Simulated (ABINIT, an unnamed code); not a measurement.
## BN (P6_3/mmc): response to strain, field and displacements

Aim: elastic and dielectric response of BN (P6_3/mmc).

Calculated with ABINIT 10.8.3; DFT LDA, scalar-relativistic, plane waves, PseudoDojo norm-conserving pseudopotentials.

Report form: the programs' logs are mostly left out.

The database entry behind the starting cell differs from later determinations by our own check (about 0.3 % short, minor phase), so it need not match the best structure at ambient conditions.

### Step 1. Set-up

It takes space group P6_3/mmc (No. 194, hexagonal). Conventional cell: a = 2.498 Å, b = 2.498 Å, c = 6.636 Å, α = 90.00°, β = 90.00°, γ = 120.00°. B has 3 N at 1.44 Å nearest. Nearest to N lie 3 B at 1.44 Å. Farther neighbours and most contacts between anions are not listed.

Coordinates:

```cif
data_structure
_symmetry_space_group_name_H-M 'P 1'
_symmetry_Int_Tables_number 1
_cell_length_a 2.4982
_cell_length_b 2.4982
_cell_length_c 6.6357
_cell_angle_alpha 90.000
_cell_angle_beta 90.000
_cell_angle_gamma 120.000
_cell_volume 35.87
loop_
_atom_site_label
_atom_site_type_symbol
_atom_site_fract_x
_atom_site_fract_y
_atom_site_fract_z
_atom_site_occupancy
B1 B 0.33333 0.66667 0.25000 1
B2 B 0.66667 0.33333 0.75000 1
N3 N 0.33333 0.66667 0.75000 1
N4 N 0.66667 0.33333 0.25000 1
```

### Step 2. A probe with smearing

A first run with smearing and empty bands tells whether the crystal has a gap, which decides between fixed occupations and smearing later on.

probe.abi

```
# ground state
tolvrs 1.0d-08
prtden 1
prtwf 1

# basis, mesh and filling
ecut 44.0
ecutsm 3.0
ngkpt 9 9 4
nshiftk 1
shiftk 0.0 0.0 0.0
istwfk *1
occopt 7
tsmear 0.005
nband 14
nstep 100
diemac 9.0
prtebands 0
prtgsr 0
useylm 1

# cell and atoms
acell 3*1.0 Angstrom
rprim 
    2.498239997 0.0 0.0
    -1.249119999 2.163539302 0.0
    0.0 0.0 6.6357
ntypat 2
znucl 5 7
natom 4
typat 1 1 2 2
xred 
    1/3 2/3 0.25
    2/3 1/3 0.75
    1/3 2/3 0.75
    2/3 1/3 0.25
pp_dirpath "./pseudo"
pseudos "B.upf, N.upf"
```

Command:

```bash
> OMP_NUM_THREADS=1 mpirun -n 8 abinit probe.abi > probe.log
```

Numbers from this step:

| Quantity | Value |
| --- | --- |
| volume per atom | 8.967 Å³ |
| pressure | -2.868 GPa |
| gap on the k-mesh | 4.257 eV |

A gap of 4.3 eV opens on this mesh, so the crystal is taken as an insulator.

### Step 3. Relaxation

The harmonic expansion needs vanishing forces, and a free crystal bears no stress, so cell and atoms are brought to rest. Stress is more sensitive to the basis than forces are: the last 3 Ha under the cutoff are smoothed with ecutsm.

relax.abi

```
# relaxation
ionmov 2
optcell 2
dilatmx 1.08
ntime 40
tolmxf 1.0d-05
tolvrs 1.0d-14
prtwf 0
prtden 0
chksymtnons 0

# basis, mesh and filling
ecut 44.0
ecutsm 3.0
ngkpt 9 9 4
nshiftk 1
shiftk 0.0 0.0 0.0
istwfk *1
occopt 1
nband 8
nstep 100
diemac 9.0
prtebands 0
prtgsr 0
useylm 1

# cell and atoms
acell 3*1.0 Angstrom
rprim 
    2.498239997 0.0 0.0
    -1.249119999 2.163539302 0.0
    0.0 0.0 6.6357
ntypat 2
znucl 5 7
natom 4
typat 1 1 2 2
xred 
    1/3 2/3 0.25
    2/3 1/3 0.75
    1/3 2/3 0.75
    2/3 1/3 0.25
pp_dirpath "./pseudo"
pseudos "B.upf, N.upf"
```

Command:

```bash
> OMP_NUM_THREADS=1 mpirun -n 8 abinit relax.abi > relax.log
```

Step by step:

| step | energy less that of the first step (eV) | largest force (eV/Å) | volume (Å³) |
| --- | --- | --- | --- |
| 1 | 0.0000 | 0.0000 | 35.87 |
| 2 | -0.0034 | 0.0000 | 35.55 |
| 3 | -0.0035 | 0.0000 | 35.56 |
| 4 | -0.0036 | 0.0000 | 35.54 |
| 5 | -0.0040 | 0.0000 | 35.39 |
| 6 | -0.0044 | 0.0000 | 35.12 |
| 7 | -0.0047 | 0.0000 | 34.87 |
| 8 | -0.0048 | 0.0000 | 34.80 |
| 9 | -0.0048 | 0.0000 | 34.81 |
| 10 | -0.0048 | 0.0000 | 34.81 |

| conventional cell, symmetrised | before | after | change |
| --- | --- | --- | --- |
| a (Å) | 2.498 | 2.489 | -0.4 % |
| b (Å) | 2.498 | 2.489 | -0.4 % |
| c (Å) | 6.636 | 6.488 | -2.2 % |
| volume (Å³/atom) | 8.97 | 8.70 | -2.9 % |

Final coordinates:

```cif
data_structure
_symmetry_space_group_name_H-M 'P 1'
_symmetry_Int_Tables_number 1
_cell_length_a 2.4891
_cell_length_b 2.4891
_cell_length_c 6.4880
_cell_angle_alpha 90.000
_cell_angle_beta 90.000
_cell_angle_gamma 120.000
_cell_volume 34.81
loop_
_atom_site_label
_atom_site_type_symbol
_atom_site_fract_x
_atom_site_fract_y
_atom_site_fract_z
_atom_site_occupancy
B1 B 0.33333 0.66667 0.25000 1
B2 B 0.66667 0.33333 0.75000 1
N3 N 0.33333 0.66667 0.75000 1
N4 N 0.66667 0.33333 0.25000 1
```

This step gave:

```yaml
volume_per_atom: 8.703 Å³
pressure: 1.85e-4 GPa
```

The volume changes by -2.9 % in this run and stands -2.9 % from the first cell.

### Step 4. Self-consistent run for the response

The response is built on these wavefunctions, so the potential is converged far more tightly than an energy would need. The mesh is shifted off Γ, since shifted meshes converge sums over the zone faster. ecutsm smooths the kinetic energy at the cutoff, which the strain response needs since the basis changes with the cell.

gs.abi

```
# ground state
tolvrs 1.0d-16
prtden 1
prtwf 1

# basis, mesh and filling
ecut 44.0
ecutsm 3.0
ngkpt 9 9 4
nshiftk 1
shiftk 0.0 0.0 0.5
istwfk *1
occopt 1
nband 8
nstep 100
diemac 9.0
prtebands 0
prtgsr 0
useylm 1

# cell and atoms
acell 3*1.0 Angstrom
rprim 
    2.48914528 0.0 0.0
    -1.24457264 2.155663046 0.0
    0.0 0.0 6.488043411
ntypat 2
znucl 5 7
natom 4
typat 1 1 2 2
xred 
    1/3 2/3 0.25
    2/3 1/3 0.75
    1/3 2/3 0.75
    2/3 1/3 0.25
pp_dirpath "./pseudo"
pseudos "B.upf, N.upf"
```

Command:

```bash
> OMP_NUM_THREADS=1 mpirun -n 8 abinit gs.abi > gs.log
```

Read from the output:

```yaml
pressure: 1.22e-4 GPa
```

The cell stands at 1.2e-4 GPa, close enough for phonons.

### Step 5. Empty bands

Empty bands on the ground state's density check that the gap assumed so far is there in this cell.

gap.abi

```
# empty bands on the ground state's density
iscf -2
getden_filepath "gso_DEN"
tolwfr 1.0d-12
nbdbuf 2
prtwf 0

# basis, mesh and filling
ecut 44.0
ecutsm 3.0
ngkpt 9 9 4
nshiftk 1
shiftk 0.0 0.0 0.0
istwfk *1
occopt 1
nband 12
nstep 100
diemac 9.0
prtebands 0
prtgsr 0
useylm 1

# cell and atoms
acell 3*1.0 Angstrom
rprim 
    2.48914528 0.0 0.0
    -1.24457264 2.155663046 0.0
    0.0 0.0 6.488043411
ntypat 2
znucl 5 7
natom 4
typat 1 1 2 2
xred 
    1/3 2/3 0.25
    2/3 1/3 0.75
    1/3 2/3 0.75
    2/3 1/3 0.25
pp_dirpath "./pseudo"
pseudos "B.upf, N.upf"
```

Command:

```bash
> OMP_NUM_THREADS=1 mpirun -n 8 abinit gap.abi > gap.log
```

Read from the output:

```yaml
gap_on_the_k_mesh: 4.252 eV
```

In this cell the gap on the mesh is 4.3 eV, indirect (smallest direct 4.5 eV), so fixed occupations hold.

### Step 6. Zone-centre response

The derivative of the wavefunctions by k comes first, since the response to a field is built on it; then the field and the displacements that symmetry doesn't supply are solved at q = 0. Strain perturbations add the elastic tensor; with an inversion centre the piezoelectric one vanishes.

It reads the wavefunctions written in step 4.

dfpt_gamma.abi

```
ndtset 2

# common to the responses
getwfk_filepath "gso_WFK"
kptopt 2
nqpt 1
qpt 0.0 0.0 0.0
asr 0
chneut 0

# d/dk
rfelfd1 2
rfdir1 1 1 1
iscf1 -3
tolwfr1 1.0d-20

# displacements, field, strain
rfphon2 1
rfatpol2 1 4
rfdir2 1 1 1
rfelfd2 3
getddk2 1
rfstrs2 3
tolvrs2 1.0d-10
prtwf2 0

# basis, mesh and filling
ecut 44.0
ecutsm 3.0
ngkpt 9 9 4
nshiftk 1
shiftk 0.0 0.0 0.5
istwfk *1
occopt 1
nband 8
nstep 100
diemac 9.0
prtebands 0
prtgsr 0
useylm 1

# cell and atoms
acell 3*1.0 Angstrom
rprim 
    2.48914528 0.0 0.0
    -1.24457264 2.155663046 0.0
    0.0 0.0 6.488043411
ntypat 2
znucl 5 7
natom 4
typat 1 1 2 2
xred 
    1/3 2/3 0.25
    2/3 1/3 0.75
    1/3 2/3 0.75
    2/3 1/3 0.25
pp_dirpath "./pseudo"
pseudos "B.upf, N.upf"
```

Command:

```bash
> OMP_NUM_THREADS=1 mpirun -n 8 abinit dfpt_gamma.abi > dfpt_gamma.log
```

Numbers from this step:

* miss of the charge sum rule: 2.92e-4 e
* largest acoustic frequency at the zone centre before the sum rule: 0.75 cm⁻¹
* highest optical zone-centre mode (no LO-TO term): 1386 cm⁻¹
* lowest optical zone-centre mode: 50.26 cm⁻¹
* mean high-frequency dielectric constant: 4.176
* largest Born charge in size (third of the trace): 2.070 e

Born charge (rows field, columns displacement), before the sum rule (e), principal values of the symmetric part by kind of site:

| atom | atoms with these values | low | middle | high | mean |
| --- | --- | --- | --- | --- | --- |
| B1 | 2 | 0.82 | 2.70 | 2.70 | 2.07 |
| N3 | 2 | -2.70 | -2.70 | -0.82 | -2.07 |

In full for N3:

```
-2.70  0.00  0.00
 0.00 -2.70  0.00
 0.00  0.00 -0.82
```

High-frequency dielectric tensor:

```
4.84 0.00 0.00
0.00 4.84 0.00
0.00 0.00 2.84
```

The acoustic modes at Γ come out as far as 0.8 cm⁻¹ from zero, where they should vanish, a small numerical error; the Born charges miss their sum rule by 2.9e-4 e, which is good.

### Step 7. Modes with the sum rule

anaddb reads the merged derivatives, imposes the acoustic sum rule and charge neutrality, and adds the LO-TO term along chosen directions. Relaxed-ion constants follow from the clamped ones, the internal strain and the force constants.

anaddb.abi

```
ddb_filepath "gamma_DDB"
output_file "anaddb.abo"
outdata_prefix "anaddb"
asr 1
chneut 1
enunit 2
eivec 1
nph1l 1
qph1l 0.0 0.0 0.0 1.0
dieflag 3
nph2l 3
qph2l 
    1.0 0.0 0.0 0.0
    0.0 0.0 1.0 0.0
    1.0 1.0 1.0 0.0
elaflag 3
instrflag 1
```

mrgddb.in

```
gamma_DDB
merged
2
dfpt_gammao_DS2_DDB
gso_DDB
```

Command:

```bash
> mrgddb < mrgddb.in > mrgddb.log
> OMP_NUM_THREADS=1 anaddb anaddb.abi > anaddb.log
```

This step gave:

```
lowest optical zone-centre mode      : 50.25 cm⁻¹
mean static dielectric constant      : 5.526
highest mode moved by the LO-TO term : 1618 cm⁻¹
```

No LO-TO term; unit eigenvectors of the mass-weighted matrix, from anaddb's displacements. The modes at Γ (shares of kinetic energy by element, %):

| mode | frequency (cm⁻¹) | B % | N % |
| --- | --- | --- | --- |
| 1 | 0.0 | 44 | 56 |
| 2 | 0.0 | 44 | 56 |
| 3 | 0.0 | 44 | 56 |
| 4 | 50.3 | 44 | 56 |
| 5 | 50.3 | 44 | 56 |
| 6 | 113.2 | 44 | 56 |
| 7 | 756.5 | 56 | 44 |
| 8 | 817.3 | 56 | 44 |
| 9 | 1385.8 | 56 | 44 |
| 10 | 1385.8 | 56 | 44 |
| 11 | 1385.8 | 56 | 44 |
| 12 | 1385.8 | 56 | 44 |

Displacements in mode 4 (50.3 cm⁻¹), the largest set to 1:
```
B1   0.00  1.00  0.00
B2   0.00 -1.00  0.00
N3   0.00 -1.00  0.00
N4   0.00  1.00  0.00
```

Displacements in mode 6 (113.2 cm⁻¹), the largest set to 1:
```
B1   0.00  0.00  1.00
B2   0.00  0.00 -1.00
N3   0.00  0.00 -0.99
N4   0.00  0.00  0.99
```

Static dielectric tensor (ions relaxed, fixed cell):

```
6.60 0.00 0.00
0.00 6.60 0.00
0.00 0.00 3.38
```

C, clamped ions (GPa):

```
959.1 172.2   2.4   0.0   0.0   0.0
172.2 959.1   2.4   0.0   0.0   0.0
  2.4   2.4  28.3   0.0   0.0   0.0
  0.0   0.0   0.0   5.5   0.0   0.0
  0.0   0.0   0.0   0.0   5.5   0.0
  0.0   0.0   0.0   0.0   0.0 393.4
```

C, relaxed ions (GPa):

```
917.3 214.0   2.4   0.0   0.0   0.0
214.0 917.3   2.4   0.0   0.0   0.0
  2.4   2.4  28.3   0.0   0.0   0.0
  0.0   0.0   0.0   5.5   0.0   0.0
  0.0   0.0   0.0   0.0   5.5   0.0
  0.0   0.0   0.0   0.0   0.0 351.6
```

The rule moves no optical mode by more than 0.1 cm⁻¹.

### Step 8. Finite strains in the unnamed code

Finite strains of the cell give the same constants by another road.

This step: DFT LDA, scalar-relativistic, plane waves, PseudoDojo norm-conserving pseudopotentials (unnamed code).

input.yaml

```yaml
crystal:
  lattice:
    - [2.4891452805, 0.0, 0.0]
    - [-1.2445726405, 2.1556630464, 0.0]
    - [0.0, 0.0, 6.4880434113]
  atoms:
    - { symbol: B, position: [0.3333333333, 0.6666666667, 0.25] }
    - { symbol: B, position: [0.6666666667, 0.3333333333, 0.75] }
    - { symbol: "N", position: [0.3333333333, 0.6666666667, 0.75] }
    - { symbol: "N", position: [0.6666666667, 0.3333333333, 0.25] }
kpoints:
  mp_grid: { grid: [9, 9, 4] }
hamiltonian:
  xc: lda
  pseudopotentials: { kind: nc, accuracy: standard }
scf:
  occupations: { method: fixed }
output:
  forces: true
  stress: true
  eigenvalues: true
basis:
  ecutwfc: 1197.301
elastic:
  mode: relaxed_ion
```

Command:

```bash
> dft run input.yaml --threads 8 --pin off --max-ram 16384MiB --backend cpu --events-out ev --progress --plain --runs-dir out
```

It took 17 s on 8 threads; peak memory 0.51 GiB; 2 min of CPU time.

This step gave:

- pressure: 4.67e-4 GPa

The Voigt bulk modulus by finite strains is 255.6 GPa.

### Step 9. Side by side

The two runs side by side. Further quantities:

| quantity | ABINIT | unnamed code |
| --- | --- | --- |
| C11 (GPa) | 917.3 | 917.2 |
| C12 (GPa) | 214 | 214 |
| C13 (GPa) | 2.43 | 2.44 |
| C22 (GPa) | 917.3 | 917.2 |
| C23 (GPa) | 2.43 | 2.44 |
| C33 (GPa) | 28.31 | 28.32 |
| C44 (GPa) | 5.51 | 5.51 |
| C55 (GPa) | 5.51 | 5.51 |
| C66 (GPa) | 351.6 | 351.6 |

### Step 10. What came out

```yaml
space_group_after_relaxation: P6_3/mmc
volume_per_atom: 8.70 Å³
highest_optical_zone_centre_mode_no_lo_to_term: 1386 cm⁻¹
lowest_optical_zone_centre_mode: 50.2 cm⁻¹
highest_mode_moved_by_the_lo_to_term: 1618 cm⁻¹
mean_high_frequency_dielectric_constant: 4.18
largest_born_charge_in_size_third_of_the_trace: 2.07 e
mean_static_dielectric_constant: 5.53
c11_c33_c44_c12_relaxed_ions: 917.3, 28.31, 5.51, 214.0 GPa
imaginary_optical_modes_at_the_zone_centre_no_q_mesh_in_this_session: none
```

BN (P6_3/mmc) has a bulk modulus of 255.6 GPa (Voigt mean, relaxed ions). With an inversion centre the piezoelectric tensor vanishes by symmetry. At the LDA level the optical modes of BN (P6_3/mmc) at the zone centre (no LO-TO term) run from 50 to 1386 cm⁻¹. Along the directions run, the highest mode that the macroscopic field moves lies at 1618 cm⁻¹. Lattice motion raises the mean dielectric constant from 4.176 to 5.526. Letting the ions relax under strain lowers the stiffness by up to 42 GPa. Strain response and finite strains agree within 0.0 % of the largest constant. These are harmonic frequencies at zero temperature: anharmonic shifts and linewidths and thermal expansion are left out.

[Host names and launcher messages were left out of these logs when they were recorded.]

[Logs are printed without paths, hosts, clocks, repeated set-up lines and the standing remarks that a program may print on its own settings, such as how far it seeks lower states.]

[Hosts, paths, dates, database ids (printed as entryN), source tags and the programs' standing remarks are cut or masked in the printed files.]
